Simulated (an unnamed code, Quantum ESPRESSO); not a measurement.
# Mode couplings of TiSe2 (P-3m1) in a second program, part 2 of 2

Each step names its level of theory.

So far. Step 2 (Tight relaxation): The largest force is now 5.9e-5 eV/Å and the largest stress component 3.9e-4 GPa. Step 3 (Second program, ground state): With these potentials, mesh and smearing the cell is at -0.021 GPa. The relaxed cell has a = 3.543, c = 6.748 Å (conventional setting).

### 4. Phonons and couplings with ph.x: Fermi–Dirac smearing of 0.1 eV

Level of this step: DFT PBE, scalar-relativistic, plane waves, GBRV ultrasoft pseudopotentials (Quantum ESPRESSO).

ph.x gives each mode's frequency and linewidth; λ of a mode follows from Gaussian double-delta sums over the k mesh, here at four widths.

ph.in reads:

```
phonons and couplings
 &inputph
    prefix='x',
    outdir='./tmp',
    tr2_ph=1.0d-15,
    fildyn='x.dyn',
    fildvscf='dvscf',
    ldisp=.true.,
    nq1=3,
    nq2=3,
    nq3=1,
    electron_phonon='simple',
    el_ph_ngauss=0,
    el_ph_sigma=0.00734986,
    el_ph_nsigma=4,
    alpha_mix(1)=0.5,
    amass(1)=47.867,
    amass(2)=78.971,
 /
```

The run is started by

```
> OMP_NUM_THREADS=1 mpirun -n 8 ph.x -nk 8 -in ph.in > ph.x.log
```

The log of the run:

```text
[banner, memory and clock lines left out]
Program PHONON v.7.5

     ./tmp/x.save/

     IMPORTANT: XC functional enforced from input :
     Exchange-correlation= PBE
                           (   1   4   3   4   0   0   0)
     Any further DFT definition will be discarded
     Please, verify this is what you really want

     G-vector sticks info

     Check: negative core charge=   -0.000004

     negative rho (up, down):  5.694E-04 0.000E+00
     Reading collected, re-writing distributed wavefunctions in ./tmp/

     Dynamical matrices for ( 3, 3, 1)  uniform grid of q-points
     (   3 q-points):
       N         xq(1)         xq(2)         xq(3)
       1   0.000000000   0.000000000   0.000000000
       2   0.000000000   0.384900179   0.000000000
       3   0.333333333   0.577350269   0.000000000

     Number and degeneracy of irreps per q-point
       N         xq(1)         xq(2)         xq(3)   N irreps
       1   0.000000000   0.000000000   0.000000000       6
        1   2   1   1   2   2
       2   0.000000000   0.384900179   0.000000000       9
     No degeneracy
       3   0.333333333   0.577350269   0.000000000       6
        1   1   1   2   2   2

     Saving dvscf to file. Distribute only q points, not irreducible representations.

     Calculation of q =    0.0000000   0.0000000   0.0000000

     phonons and couplings

     bravais-lattice index     =            4
     lattice parameter (alat)  =       6.6956  a.u.
     unit-cell volume          =     495.1168 (a.u.)^3
     number of atoms/cell      =            3
     number of atomic types    =            2
     kinetic-energy cut-off    =      45.0000  Ry
     charge density cut-off    =     360.0000  Ry
     convergence threshold     =      1.0E-15
     beta                      =       0.5000
     number of iterations used =            4
     Exchange-correlation= PBE
                           (   1   4   3   4   0   0   0)

     celldm(1)=    6.69564  celldm(2)=    0.00000  celldm(3)=    1.90458
     celldm(4)=    0.00000  celldm(5)=    0.00000  celldm(6)=    0.00000

     crystal axes: (cart. coord. in units of alat)
               a(1) = (  1.0000  0.0000  0.0000 )
               a(2) = ( -0.5000  0.8660  0.0000 )
               a(3) = (  0.0000  0.0000  1.9046 )

     reciprocal axes: (cart. coord. in units 2 pi/alat)
               b(1) = (  1.0000  0.5774 -0.0000 )
               b(2) = (  0.0000  1.1547  0.0000 )
               b(3) = (  0.0000 -0.0000  0.5250 )

     Atoms inside the unit cell:

     Cartesian axes

     site n.  atom      mass           positions (alat units)
        1  Ti     47.8670   tau(    1) = (    0.00000    0.00000    0.00000  )
        2  Se     78.9710   tau(    2) = (   -0.00000    0.57735    0.43633  )
        3  Se     78.9710   tau(    3) = (    0.50000    0.28868    1.46826  )

     Computing dynamical matrix for
                    q = (   0.0000000   0.0000000   0.0000000 )

     13 Sym.Ops. (with q -> -q+G )

     G cutoff =  408.8155  (  57011 G-vectors)     FFT grid: ( 45, 45, 80)
     G cutoff =  204.4078  (  20233 G-vectors)  smooth grid: ( 30, 30, 60)

     number of k points=    43  Fermi-Dirac smearing, width (Ry)=  0.0073

     PseudoPot. # 1 for Ti read from file:
     ./pseudo/Ti.upf
     Pseudo is Ultrasoft + core correction, Zval = 12.0
     Using radial grid of  851 points,  6 beta functions with:
                l(1) =   0
                l(2) =   0
                l(3) =   1
                l(4) =   1
                l(5) =   2
                l(6) =   2
     Q(r) pseudized with  6 coefficients,  rinner =    1.000   1.000   1.000
                                                       1.000   1.000

     PseudoPot. # 2 for Se read from file:
     ./pseudo/Se.upf
     Pseudo is Ultrasoft + core correction, Zval =  6.0
     Using radial grid of  877 points,  6 beta functions with:
                l(1) =   0
                l(2) =   0
                l(3) =   1
                l(4) =   1
                l(5) =   2
                l(6) =   2
     Q(r) pseudized with  8 coefficients,  rinner =    1.300   1.300   1.300
                                                       1.300   1.300

     Mode symmetry, D_3d (-3m)  point group:

     Atomic displacements:
     There are    6 irreducible representations

     Representation     1      1 modes -  To be done

     Representation     2      2 modes -  To be done

     Representation     3      1 modes -  To be done

     Representation     4      1 modes -  To be done

     Representation     5      2 modes -  To be done

     Representation     6      2 modes -  To be done

     Alpha used in Ewald sum =   2.8000

     negative rho (up, down):  5.694E-04 0.000E+00

     Representation #   1 mode #   1

     Self-consistent Calculation

     Pert. #  1: Fermi energy shift (Ry) =    -7.3225E-01     0.0000E+00

      thresh= 1.000E-02 alpha_mix =  0.500 |ddv_scf|^2 =  3.789E-05

     Pert. #  1: Fermi energy shift (Ry) =     2.2351E+00     0.0000E+00

      thresh= 6.156E-04 alpha_mix =  0.500 |ddv_scf|^2 =  2.926E-04

     Pert. #  1: Fermi energy shift (Ry) =    -3.7697E-01     0.0000E+00

      thresh= 1.711E-03 alpha_mix =  0.500 |ddv_scf|^2 =  7.275E-06

     Pert. #  1: Fermi energy shift (Ry) =     1.3703E-02     0.0000E+00

      thresh= 2.697E-04 alpha_mix =  0.500 |ddv_scf|^2 =  8.589E-09

     Pert. #  1: Fermi energy shift (Ry) =     2.2699E-03     0.0000E+00

      thresh= 9.268E-06 alpha_mix =  0.500 |ddv_scf|^2 =  5.609E-10

     Pert. #  1: Fermi energy shift (Ry) =     2.1037E-03     0.0000E+00

      thresh= 2.368E-06 alpha_mix =  0.500 |ddv_scf|^2 =  5.466E-11

     Pert. #  1: Fermi energy shift (Ry) =    -3.7385E-04     0.0000E+00

      thresh= 7.394E-07 alpha_mix =  0.500 |ddv_scf|^2 =  1.211E-13

     Pert. #  1: Fermi energy shift (Ry) =    -3.5181E-04     0.0000E+00

      thresh= 3.480E-08 alpha_mix =  0.500 |ddv_scf|^2 =  1.139E-14

     Pert. #  1: Fermi energy shift (Ry) =    -3.2894E-04     0.0000E+00

      thresh= 1.067E-08 alpha_mix =  0.500 |ddv_scf|^2 =  6.280E-16

     End of self-consistent calculation

     Convergence has been achieved

     Representation #   2 modes #   2   3

     Self-consistent Calculation

     Pert. #  1: Fermi energy shift (Ry) =     4.5175E-21     0.0000E+00
     Pert. #  2: Fermi energy shift (Ry) =     9.0350E-21    -9.1835E-41

      thresh= 1.000E-02 alpha_mix =  0.500 |ddv_scf|^2 =  3.346E-08

     Pert. #  1: Fermi energy shift (Ry) =     4.3368E-19     0.0000E+00
     Pert. #  2: Fermi energy shift (Ry) =     7.2280E-20     0.0000E+00

      thresh= 1.829E-05 alpha_mix =  0.500 |ddv_scf|^2 =  4.848E-09

[...]
Dense  grid:    57011 G-vectors     FFT dimensions: (  45,  45,  80)

     Smooth grid:    20233 G-vectors     FFT dimensions: (  30,  30,  60)

     Check: negative core charge=   -0.000004

     The potential is recalculated from file :
     ./tmp/_ph0/x.q_3/x.save/charge-density

     negative rho (up, down):  5.694E-04 0.000E+00
     Starting wfcs are   18 atomic +    6 random wfcs

     Band Structure Calculation
     Davidson diagonalization with overlap

     ethr =  4.17E-11,  avg # of iterations = 26.0

     End of band structure calculation

     Number of k-points >= 100: set verbosity='high' to print the bands.

     the Fermi energy is     6.2847 ev

     Writing config to output data dir ./tmp/_ph0/x.q_3/x.save/ :
     XML data file

     phonons and couplings

     bravais-lattice index     =            4
     lattice parameter (alat)  =       6.6956  a.u.
     unit-cell volume          =     495.1168 (a.u.)^3
     number of atoms/cell      =            3
     number of atomic types    =            2
     kinetic-energy cut-off    =      45.0000  Ry
     charge density cut-off    =     360.0000  Ry
     convergence threshold     =      1.0E-15
     beta                      =       0.5000
     number of iterations used =            4
     Exchange-correlation= PBE
                           (   1   4   3   4   0   0   0)

     celldm(1)=    6.69564  celldm(2)=    0.00000  celldm(3)=    1.90458
     celldm(4)=    0.00000  celldm(5)=    0.00000  celldm(6)=    0.00000

     crystal axes: (cart. coord. in units of alat)
               a(1) = (  1.0000  0.0000  0.0000 )
               a(2) = ( -0.5000  0.8660  0.0000 )
               a(3) = (  0.0000  0.0000  1.9046 )

     reciprocal axes: (cart. coord. in units 2 pi/alat)
               b(1) = (  1.0000  0.5774 -0.0000 )
               b(2) = (  0.0000  1.1547  0.0000 )
               b(3) = (  0.0000 -0.0000  0.5250 )

     Atoms inside the unit cell:

     Cartesian axes

     site n.  atom      mass           positions (alat units)
        1  Ti     47.8670   tau(    1) = (    0.00000    0.00000    0.00000  )
        2  Se     78.9710   tau(    2) = (   -0.00000    0.57735    0.43633  )
        3  Se     78.9710   tau(    3) = (    0.50000    0.28868    1.46826  )

     Computing dynamical matrix for
                    q = (   0.3333333   0.5773503   0.0000000 )

      6 Sym.Ops. (no q -> -q+G )

     G cutoff =  408.8155  (  57011 G-vectors)     FFT grid: ( 45, 45, 80)
     G cutoff =  204.4078  (  20233 G-vectors)  smooth grid: ( 30, 30, 60)

     number of k points=   134  Fermi-Dirac smearing, width (Ry)=  0.0073

     PseudoPot. # 1 for Ti read from file:
     ./pseudo/Ti.upf
     Pseudo is Ultrasoft + core correction, Zval = 12.0
     Using radial grid of  851 points,  6 beta functions with:
[...]
l(5) =   2
                l(6) =   2
     Q(r) pseudized with  6 coefficients,  rinner =    1.000   1.000   1.000
                                                       1.000   1.000

     PseudoPot. # 2 for Se read from file:
     ./pseudo/Se.upf
     Pseudo is Ultrasoft + core correction, Zval =  6.0
     Using radial grid of  877 points,  6 beta functions with:
                l(1) =   0
                l(2) =   0
                l(3) =   1
                l(4) =   1
                l(5) =   2
                l(6) =   2
     Q(r) pseudized with  8 coefficients,  rinner =    1.300   1.300   1.300
                                                       1.300   1.300

     Mode symmetry, D_3 (32)    point group:

     Atomic displacements:
     There are    6 irreducible representations

     Representation     1      1 modes -  To be done

     Representation     2      1 modes -  To be done

     Representation     3      1 modes -  To be done

     Representation     4      2 modes -  To be done

     Representation     5      2 modes -  To be done

     Representation     6      2 modes -  To be done

     Alpha used in Ewald sum =   2.8000

     negative rho (up, down):  5.694E-04 0.000E+00

     Representation #   1 mode #   1

     Self-consistent Calculation

[...]
End of self-consistent calculation

     Convergence has been achieved

     Representation #   2 mode #   2

     Self-consistent Calculation

[...]
End of self-consistent calculation

     Convergence has been achieved

     Representation #   3 mode #   3

     Self-consistent Calculation

[...]
End of self-consistent calculation

     Convergence has been achieved

     Representation #   4 modes #   4   5

     Self-consistent Calculation

[...]
End of self-consistent calculation

     Convergence has been achieved

     Representation #   5 modes #   6   7

     Self-consistent Calculation

[...]
End of self-consistent calculation

     Convergence has been achieved

     Representation #   6 modes #   8   9

     Self-consistent Calculation

[...]
thresh= 2.318E-04 alpha_mix =  0.500 |ddv_scf|^2 =  1.726E-06

      thresh= 1.314E-04 alpha_mix =  0.500 |ddv_scf|^2 =  4.001E-08

      thresh= 2.000E-05 alpha_mix =  0.500 |ddv_scf|^2 =  1.064E-09

      thresh= 3.262E-06 alpha_mix =  0.500 |ddv_scf|^2 =  7.690E-11

      thresh= 8.769E-07 alpha_mix =  0.500 |ddv_scf|^2 =  3.270E-12

      thresh= 1.808E-07 alpha_mix =  0.500 |ddv_scf|^2 =  1.143E-13

      thresh= 3.380E-08 alpha_mix =  0.500 |ddv_scf|^2 =  5.077E-15

      thresh= 7.125E-09 alpha_mix =  0.500 |ddv_scf|^2 =  6.167E-16

     End of self-consistent calculation

     Convergence has been achieved

     Number of q in the star =    2
     List of q in the star:
          1   0.333333333   0.577350269   0.000000000
          2  -0.333333333  -0.577350269   0.000000000

     Diagonalizing the dynamical matrix

     q = (    0.333333333   0.577350269   0.000000000 )

 **************************************************************************
[...]
freq (    2) =       4.038394 [THz] =     134.706311 [cm-1]
     freq (    3) =       4.038394 [THz] =     134.706311 [cm-1]
     freq (    4) =       4.456752 [THz] =     148.661254 [cm-1]
     freq (    5) =       4.456752 [THz] =     148.661254 [cm-1]
     freq (    6) =       5.379817 [THz] =     179.451368 [cm-1]
     freq (    7) =       5.761739 [THz] =     192.190921 [cm-1]
     freq (    8) =       7.714018 [THz] =     257.311955 [cm-1]
     freq (    9) =       7.714018 [THz] =     257.311955 [cm-1]
 **************************************************************************

     Mode symmetry, D_3 (32)    point group:

     freq (   1-   1) =         85.1  [cm-1]   --> A_2
     freq (   2-   3) =        134.7  [cm-1]   --> E
     freq (   4-   5) =        148.7  [cm-1]   --> E
     freq (   6-   6) =        179.5  [cm-1]   --> A_1
     freq (   7-   7) =        192.2  [cm-1]   --> A_2
     freq (   8-   9) =        257.3  [cm-1]   --> E

     Gaussian Broadening:   0.007 Ry, ngauss=   0
     DOS =  4.740944 states/spin/Ry/Unit Cell at Ef=  6.315394 eV
     double delta at Ef = 27.841418
[...]
Gaussian Broadening:   0.015 Ry, ngauss=   0
     DOS =  4.930223 states/spin/Ry/Unit Cell at Ef=  6.293880 eV
     double delta at Ef = 44.366288
[...]
Gaussian Broadening:   0.022 Ry, ngauss=   0
     DOS =  5.137103 states/spin/Ry/Unit Cell at Ef=  6.277749 eV
     double delta at Ef = 41.947098
[...]
Gaussian Broadening:   0.029 Ry, ngauss=   0
     DOS =  5.659928 states/spin/Ry/Unit Cell at Ef=  6.251079 eV
     double delta at Ef = 42.771409
[...]
lambda(    2)=  0.0123   gamma=    1.08 GHz
     lambda(    3)=  0.0123   gamma=    1.08 GHz
     lambda(    4)=  0.0063   gamma=    0.68 GHz
     lambda(    5)=  0.0063   gamma=    0.68 GHz
     lambda(    6)=  0.0065   gamma=    1.01 GHz
     lambda(    7)=  0.0024   gamma=    0.43 GHz
     lambda(    8)=  0.0010   gamma=    0.31 GHz
     lambda(    9)=  0.0010   gamma=    0.31 GHz
```

This step gave:

```yaml
highest_frequency_solved_or_plainly_interpolated: 286.3 cm⁻¹
omega_log_against_width: 12.13, 11.92, 12.12, 12.35 meV, at widths 0.1 to 0.4 eV
```

As ph.x prints them, no sum rule imposed; at the zone centre the sum is no linewidth. Double-delta sums:

```csv
q1,q2,q3,star,mode,omega (meV),"lambda_q, sigma 0.1 eV","lambda_q, sigma 0.2 eV","lambda_q, sigma 0.3 eV","lambda_q, sigma 0.4 eV",half width at sigma 0.2 (meV)
0,0,0,1,1,-0.8562,0,0,0,0,0
0,0,0,1,2,0.9549,0,0,0,0,0
0,0,0,1,3,0.9549,0,0,0,0,0
0,0,0,1,4,16.54,0.1434,0.053,0.0299,0.021,0.0165
0,0,0,1,5,16.54,0.1434,0.053,0.0299,0.021,0.0165
0,0,0,1,6,18.17,0,1.00e-4,0.0157,0.094,4.14e-5
0,0,0,1,7,18.17,0,1.00e-4,0.0157,0.094,4.14e-5
0,0,0,1,8,23.38,0.0915,0.0713,0.0635,0.0456,0.04433
0,0,0,1,9,35.49,0,0,0.0014,0.0093,0
0,0.3333,0,6,1,8.173,0,9.00e-4,0.005,0.0128,8.27e-5
0,0.3333,0,6,2,10.42,0.0672,0.4837,0.476,0.4406,0.05972
0,0.3333,0,6,3,12.56,0.0786,0.5764,0.5523,0.4937,0.1035
0,0.3333,0,6,4,15.69,4.00e-4,0.0056,0.0145,0.0234,0.001572
0,0.3333,0,6,5,17.47,7.00e-4,0.0066,0.0164,0.0246,0.002275
0,0.3333,0,6,6,19.97,0,6.00e-4,0.0027,0.0084,2.48e-4
0,0.3333,0,6,7,22.19,6.00e-4,0.0059,0.0088,0.0097,0.003309
0,0.3333,0,6,8,26.98,4.00e-4,0.0054,0.0131,0.0218,0.004467
0,0.3333,0,6,9,35.45,0.0019,0.0147,0.0202,0.024,0.02101
0.3333,0.3333,0,2,1,10.56,0,0,0.0015,0.0129,0
0.3333,0.3333,0,2,2,16.7,0.0106,0.0171,0.0153,0.0123,0.005418
0.3333,0.3333,0,2,3,16.7,0.0106,0.0171,0.0153,0.0123,0.005418
0.3333,0.3333,0,2,4,18.43,0.0025,0.0029,0.0031,0.0063,0.001117
0.3333,0.3333,0,2,5,18.43,0.0025,0.0029,0.0031,0.0063,0.001117
0.3333,0.3333,0,2,6,22.25,0.0068,0.0095,0.008,0.0065,0.005335
0.3333,0.3333,0,2,7,23.83,0,0,3.00e-4,0.0024,0
0.3333,0.3333,0,2,8,31.9,1.00e-4,1.00e-4,3.00e-4,0.001,1.24e-4
0.3333,0.3333,0,2,9,31.9,1.00e-4,1.00e-4,3.00e-4,0.001,1.24e-4
```

Mean over the q mesh without its centre; few wavevectors enter, so none of the widths can be taken as converged. Table of coupling constant λ, lambda by Gaussian width:

```csv
Gaussian width (eV),"coupling constant λ, lambda"
0.100,0.121
0.200,0.837
0.300,0.844
0.400,0.809
```

λ runs from 0.121 at 0.1 eV to 0.809 at 0.4 eV.

### 5. Results

```json
{
  "phonon run of the rows without a label of their own": "PBE, q 3×3×1, k 9×9×4",
  "coupling λ by Gaussian sums at 0.2 eV, Quantum ESPRESSO, GBRV, cutoff 612 eV, q 3×3×1, k 9×9×4": "0.837"
}
```

In words: Under gradient-corrected functionals ph.x can misplace modes where the density is low; no frozen-phonon run checks these frequencies. In the last run that gave them, λ from the Gaussian sums still varies by a factor of 7.0 between widths of 0.1 and 0.4 eV; these sums hold few wavevectors and leave out the zone centre. The phonon runs are not spin-polarised.

[Logs are printed without paths, hosts, clocks, repeated set-up lines and the standing remarks that a program may print on its own settings, such as how far it seeks lower states.]

[Hosts, paths, dates, database ids (printed as entryN), source tags and the programs' standing remarks are cut or masked in the printed files.]
